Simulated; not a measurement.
# SnO2 (P4_2/mnm): H_O, q = +2, part 2 of 2

How does the lattice of SnO2 (P4_2/mnm) respond to H_O at charge +2, and which states lie at the filling edge? The model is a cell of 72 host atoms with 1 O taken out and 1 H put in.

Plane-wave PAW DFT, r2SCAN; relaxation and single points of a defect supercell at fixed charge in a uniform background.

So far: The starting structure; Relaxation, r2SCAN.

## (2) Relaxation, r2SCAN (continued)

Level of this step: plane-wave PAW DFT, r2SCAN; relaxation of all atoms of a defect supercell at fixed charge in a uniform background; PAW set soft_1.

Relaxation path:

```csv
step,energy less that of the first step (eV),largest force component (eV/Å)
1,0.0000,2.2308
2,-1.5633,0.8885
3,-1.8833,0.2630
4,-1.9020,0.0826
5,-1.9036,0.0475
6,-1.9044,0.0043
```

The atoms that moved most (Å, from the sites as typed, ahead of the random displacement, the mean shift of all atoms taken out):

| atom | dx | dy | dz | length |
| --- | --- | --- | --- | --- |
| Sn25 | -0.065 | 0.065 | 0.000 | 0.092 |
| Sn62 | 0.039 | -0.038 | -0.041 | 0.068 |
| Sn68 | 0.038 | -0.039 | 0.041 | 0.068 |
| O30 | 0.031 | -0.043 | 0.025 | 0.058 |
| O35 | 0.043 | -0.031 | -0.025 | 0.058 |
| O29 | 0.039 | -0.029 | 0.025 | 0.055 |
| O36 | 0.029 | -0.039 | -0.025 | 0.054 |
| O65 | -0.037 | 0.010 | 0.018 | 0.043 |

The largest force component ends at 0.0043 eV/Å, within the tolerance of 0.02 eV/Å. The energy fell by 1.90 eV, counted from the randomly displaced start.

Neighbours of H28 at the end:

```csv
atom,distance (Å)
Sn68,2.118
Sn62,2.119
Sn25,2.170
O45,2.554
O18,2.869
O65,2.869
O71,2.871
O12,2.871
O35,2.875
O30,2.876
O36,2.879
O29,2.879
```

## (3) Single point

Defect states can disperse in a cell of this size, so the energy is taken again at a 2×2×2 shifted mesh, on the relaxed structure. This run also reports how far each state near the gap is spread, and the spin density at the nuclei.

The sampling is now a 2×2×2 shifted mesh.

File qp2_M1.point/input.yaml:

```yaml
crystal:
  checkpoint: "../qp2_M1.relax.run"
  host: checkpoint
total_charge: 2
basis:
  ecutwfc: 500
  xc_grid: 2
hamiltonian:
  xc: r2scan
  pseudopotentials: { kind: paw, paw: { folder: soft_1 } }
kpoints:
  mp_grid: { grid: [2, 2, 2], shift: [0.5, 0.5, 0.5] }
magnetization:
  spin_polarized: true
  initial_magnetization: 1
  spin_locking: { lock_magnetization: hard }
scf:
  occupations: { method: fermi_dirac, width: 0.01 }
  max_iter: 100
output:
  forces: true
  eigenvalues: true
  charged_corrections:
    epsilon: [4.6, 4.6, 4.91]
    static_epsilon: [13.48, 13.48, 10.42]
    defect_position: [0.402971, 0.597029, 0.5]
  eigenstates: { localisation: true }
  populations: true
  efg: {}
checkpoint:
  read: "../qp2_M1.relax.run"
  write: "../qp2_M1.point.run"
  compress: false
  write_wavefunctions: false
  write_every: 100000
```

Command:

```console
$ dft run input.yaml --threads 4 --pin off --max-ram 15073MiB --backend cpu --events-out ev --progress --plain --runs-dir out
```

Numbers of over 12 decimals in the logs are rounded to 6 here.

The program printed:

```text
[...]
crystal.checkpoint: the structure is that of <dir>, a `relax` run, at its step 6: its result, under r2scan at a charge of 2 e; 72 atoms read, 0 with a starting moment; crystal.structure_sha256 for this input is
Sn: output.efg is read without spin–orbit coupling, which moves field gradients at and beside such atoms by some per cent and up to a factor of two; PAW files take it under magnetization.noncollinear and magnetization.spin_orbit
[...]
Crystal: 72 atoms, lattice volume = 869.415 Å³
Basis set: ecut = 500 eV, 22119 PW (Γ), exchange–correlation on 144×144×144 points (8 copies of the dense FFT grid, shifted against one another)
Bands: 381, of which v1, the nominal top of the filled ones, is band 309 counted from 1 (308 counted from 0)
Symmetry: 1 space group operations
[...]
k-points: 4 of 8 (time reversal used)
[...]
Stability of the state it starts from, as read at its close in the collinear treatment: not read, because the mixer in use, unlike msr1, does not test its closes by its own steps (another_mixer); its run was given moments
Starting moments: Σ|m| = 1 μB on 72 of 72 sites; this step starts from the density that it was given
[...]
SCF iter   8: F=-171696.341454 eV  HF=-171696.341454 eV  |F-HF|=1.51e-8  |Δ(HF+E_count)|=   1.48e-7  Δρ=1.04e-6 (↑1.04e-6 ↓9.72e-7)  dr2=2.56e-8  dr2_τ=3.64e-10  dr2_m=4.25e-10  M=1.000 μB ∫|m|=1.190 μB  ethr=1.62e-11  ⟨swp⟩=8.5  Hψ=11544  notcnv=0
SCF 1 converged in 8 iterations: F = -171696.341454 eV  dr2 = 2.56e-8
[...]
this state was not tested for a lower state beside it, because the mixer in use, unlike msr1, does not test its closes by its own steps (another_mixer; see scf.mixing.algorithm and scf.lower_state_search)
SCF converged after 8 iterations
Magnetization: 1.0000 μB (309.0000 up, 308.0000 down)
Absolute magnetization: 1.1898 μB (∫|ρ↑−ρ↓|, with the PAW one-centre terms)
[...]
Per-site moments (μB) at R_I (Å): [(-0.000741691, 0.848187), (-0.000818412, 0.848930), (0.025768, 0.848187), [... 69 left out ...]
Free energy (F): -171696.341454 eV
[...]
Internal energy: -171696.341454 eV  (E = F + TS)
E sigma→0 (E₀):  -171696.341454 eV
Entropy (-TS):   -0.000000 eV (-0.000 meV/atom)
Fermi energy:    8.637799 (↑ 10.149724, ↓ 8.539627) eV
[...]
--- Forces (eV/Å), atoms counted from 1 ---
  atom   1  Sn     0.00621823     0.00883815     0.00804039
  atom   2  Sn    -0.00218724     0.00186167     0.00040123
  [... 15 atoms left out ...]
  atom  18  O     -0.00529697    -0.00577370     0.00605461
  [... 6 atoms left out ...]
  atom  25  Sn     0.00540252    -0.00549621    -0.00024348
  [... 2 atoms left out ...]
  atom  28  H     -0.00195202     0.00179602    -0.00055253
  atom  29  O      0.01193187     0.00475134    -0.00420402
  atom  30  O      0.00122070     0.00767853    -0.00746684
  [... 4 atoms left out ...]
  atom  35  O     -0.00720878    -0.00070285     0.00772010
  atom  36  O     -0.00525203    -0.01344892     0.00457864
  [... 8 atoms left out ...]
  atom  45  O      0.00931045    -0.00947433    -0.00027481
  [... 16 atoms left out ...]
  atom  62  Sn    -0.01760317    -0.01047047    -0.00094286
  [... 5 atoms left out ...]
  atom  68  Sn     0.01051350     0.01855074     0.00231439
  [... 4 atoms left out ...]
  max |Σ_I F_I| component: 5.23e-4 eV/Å
--- PAW observables at the nuclei: V_zz in 10²¹ V/m², potentials from the cell's mean, atoms counted from 1 ---
  [... 34 lines on atoms farther from the defect left out ...]
  atom  18  O  V_zz =   -10.189254   η = 0.3026   by run symmetry: allowed
            electrostatic potential = -626.736572 V   contact ρ = 2155.649852 e/Å³   contact ρ_s (e/Å³): all electrons +0.007943, valence +0.033175
  [... 12 lines on atoms farther from the defect left out ...]
  atom  25  Sn V_zz =    -8.832757   η = 0.7849   by run symmetry: allowed
[...]
atom  28  H  V_zz =    -0.455901   η = 0.5054   by run symmetry: allowed
[...]
atom  29  O  V_zz =    -9.982364   η = 0.1983   by run symmetry: allowed
[...]
atom  30  O  V_zz =    -9.986232   η = 0.1988   by run symmetry: allowed
[...]
atom  35  O  V_zz =    -9.987205   η = 0.1988   by run symmetry: allowed
[...]
atom  36  O  V_zz =    -9.983311   η = 0.1982   by run symmetry: allowed
[...]
atom  45  O  V_zz =   -11.145739   η = 0.0684   by run symmetry: allowed
[...]
atom  62  Sn V_zz =   +11.366369   η = 0.0383   by run symmetry: allowed
[...]
atom  68  Sn V_zz =   +11.352466   η = 0.0391   by run symmetry: allowed
[...]
F Makov-Payne    = n/a  (the rows are of the electrons' constant alone; dft place-levels tells what screens the charge)
[...]
--- Band table (eV; the first three rows and the last of 8) ---
[...]
[... further k-points left out ...]
--- Löwdin populations: 72 sites ---
  site symbol       q [e]    m [muB]
     0     Sn     12.1239    -0.0041
     1     Sn     12.1210    -0.0045
  [... 15 atoms left out ...]
    17      O      6.8436     0.0153
  [... 6 atoms left out ...]
    24     Sn     12.1853    -0.0022
  [... 2 atoms left out ...]
    27      H      1.2757     0.0011
    28      O      6.8402     0.0131
    29      O      6.8403     0.0128
  [... 4 atoms left out ...]
    34      O      6.8403     0.0128
    35      O      6.8402     0.0131
  [... 8 atoms left out ...]
    44      O      6.8354     0.0099
  [... 16 atoms left out ...]
    61     Sn     12.1877    -0.0024
  [... 5 atoms left out ...]
    67     Sn     12.1878    -0.0024
  [... 4 atoms left out ...]
  spilling = 0.004897 (of n_electrons = 617.000000)
```

Elapsed: 5.3 min, on 4 threads of Arm Neoverse V2, shared host; peak memory 7.9 GiB.

In the SCF lines HF is the Harris–Foulkes energy and dr2 the Hartree energy of the density residual, in eV; the loop may stop once dr2 is under the threshold and the program's other checks hold. Hψ counts applications of the Hamiltonian.

Under r2SCAN at a 2×2×2 shifted mesh the largest force component on this structure is 0.02 eV/Å.

States next to the filling edge at the first k-point, on the run's own zero (eigenstates.tsv). The participation number counts the atoms that a state is spread over, of 72; bands count from 0.

| spin | band | energy (eV) | occupation | participation | largest share on | share |
| --- | --- | --- | --- | --- | --- | --- |
| down | 302 | 8.211 | 1.00 | 29.8 | O34 | 0.06 |
| down | 303 | 8.262 | 1.00 | 33.7 | O10 | 0.06 |
| down | 304 | 8.290 | 1.00 | 32.4 | O9 | 0.06 |
| down | 305 | 8.352 | 1.00 | 29.2 | O5 | 0.07 |
| down | 306 | 8.358 | 1.00 | 30.7 | O41 | 0.07 |
| down | 307 | 8.378 | 1.00 | 36.5 | O15 | 0.05 |
| down | 308 | 8.689 | 0.00 | 45.0 | O3 | 0.03 |
| down | 309 | 11.813 | 0.00 | 68.8 | Sn1 | 0.02 |
| down | 310 | 12.526 | 0.00 | 20.8 | Sn25 | 0.15 |
| down | 311 | 12.799 | 0.00 | 18.1 | Sn62 | 0.12 |
| down | 312 | 13.466 | 0.00 | 63.3 | Sn62 | 0.03 |
| up | 303 | 8.179 | 1.00 | 35.6 | O10 | 0.05 |
| up | 304 | 8.199 | 1.00 | 34.7 | O9 | 0.05 |
| up | 305 | 8.257 | 1.00 | 31.1 | O3 | 0.06 |
| up | 306 | 8.266 | 1.00 | 35.5 | O16 | 0.05 |
| up | 307 | 8.284 | 1.00 | 35.0 | O15 | 0.05 |
| up | 308 | 8.587 | 1.00 | 45.9 | O3 | 0.03 |
| up | 309 | 11.795 | 0.00 | 68.8 | Sn1 | 0.02 |
| up | 310 | 12.513 | 0.00 | 21.0 | Sn25 | 0.15 |
| up | 311 | 12.787 | 0.00 | 18.2 | Sn62 | 0.12 |
| up | 312 | 13.447 | 0.00 | 63.1 | Sn62 | 0.03 |
| up | 313 | 13.653 | 0.00 | 63.1 | Sn2 | 0.03 |

Under r2SCAN at the first k-point of a 2×2×2 shifted mesh, the highest filled state is spin up, spread over 46 of 72 atoms, and the lowest empty one, 0.10 eV above it, is spin down, spread over 45 of 72 atoms.

Löwdin populations of the atoms near the centre, and their excess over far atoms of the same element, which can also hold differences between inequivalent host sites (the log counts sites from 0):

| atom | distance from the centre (Å) | electrons | excess |
| --- | --- | --- | --- |
| H28 | 0.02 | 1.276 | - |
| Sn68 | 2.13 | 12.188 | 0.066 |
| Sn62 | 2.14 | 12.188 | 0.066 |
| Sn25 | 2.15 | 12.185 | 0.064 |
| O45 | 2.58 | 6.835 | -0.006 |
| O35 | 2.86 | 6.840 | -0.001 |
| O36 | 2.86 | 6.840 | -0.001 |
| O30 | 2.86 | 6.840 | -0.001 |

The atoms' spheres hold 0.98 of the 1 μB, none over 0.03 μB.

Isotropic hyperfine couplings from the contact spin densities (Fermi contact term with core polarisation, no dipolar part), the largest:

```
atom  isotope  distance from the centre (Å)  contact spin density (e/Å³)  A (MHz)
 Sn2    119Sn                          7.22                       -0.218     54.1
Sn38    119Sn                          6.21                       -0.216     53.7
Sn20    119Sn                          6.21                       -0.216     53.7
Sn49    119Sn                          5.68                       -0.211     52.4
Sn37    119Sn                          5.68                       -0.211     52.4
Sn67    119Sn                          4.82                       -0.202     50.3
 Sn1    119Sn                          4.83                       -0.202     50.3
Sn13    119Sn                          4.82                       -0.202     50.1
Sn55    119Sn                          4.82                       -0.202     50.1
Sn50    119Sn                          4.26                       -0.200     49.7
```

## (4) Results

* charge: +2
* total moment: 1.00 μB, locked in the input
* energy gained in the first finished relaxation of this state as set up: 1.90 eV, from the randomly displaced start
* largest displacement from the ideal sites: 0.09 Å
* neighbours of H28: Sn 2.12, Sn 2.12, Sn 2.17, O 2.55, O 2.87, O 2.87, O 2.87, O 2.87, O 2.88, O 2.88, O 2.88, O 2.88 Å
* move of H28 off its site: 0.02 Å
* highest filled state at the first k-point: spin up, spread over 46 of 72 atoms
* lowest empty state at the first k-point: 0.10 eV above it, spin down, spread over 45 of 72 atoms

In words: At charge +2 the cell relaxes by 1.90 eV from its start (a figure that depends in part on that start) in its first finished relaxation; after the last one (r2SCAN) atoms stand up to 0.09 Å from the ideal sites; at the first k-point the highest filled state is spread over 46 of 72 atoms and the lowest empty one lies 0.10 eV above it. The energy fell by 1.904 eV from the randomly displaced start; against the sites as typed, Sn25 ends farthest off, by 0.09 Å, once the mean shift is taken out. Under r2SCAN the spin or a carrier reads as spread out; as far as it is, those hyperfine couplings shrink as the cell grows and aren't those of a centre alone. Keep in mind: r2SCAN makes the gap too small and tends to spread out bound carriers; spin–orbit coupling, which can matter with heavy atoms, is left out.

[Logs are printed without paths, hosts, clocks, repeated set-up lines and the standing remarks that a program may print on its own settings, such as how far it seeks lower states.]

[Hosts, paths, dates, database ids (printed as entryN), source tags and the programs' standing remarks are cut or masked in the printed files.]

[A defect's name tells the site on which it was built; relaxed atoms can leave that site.]

[For some hosts the program warned that the k-mesh of the response run may be too coarse for force constants and the static dielectric constant; such warnings are not shown here.]
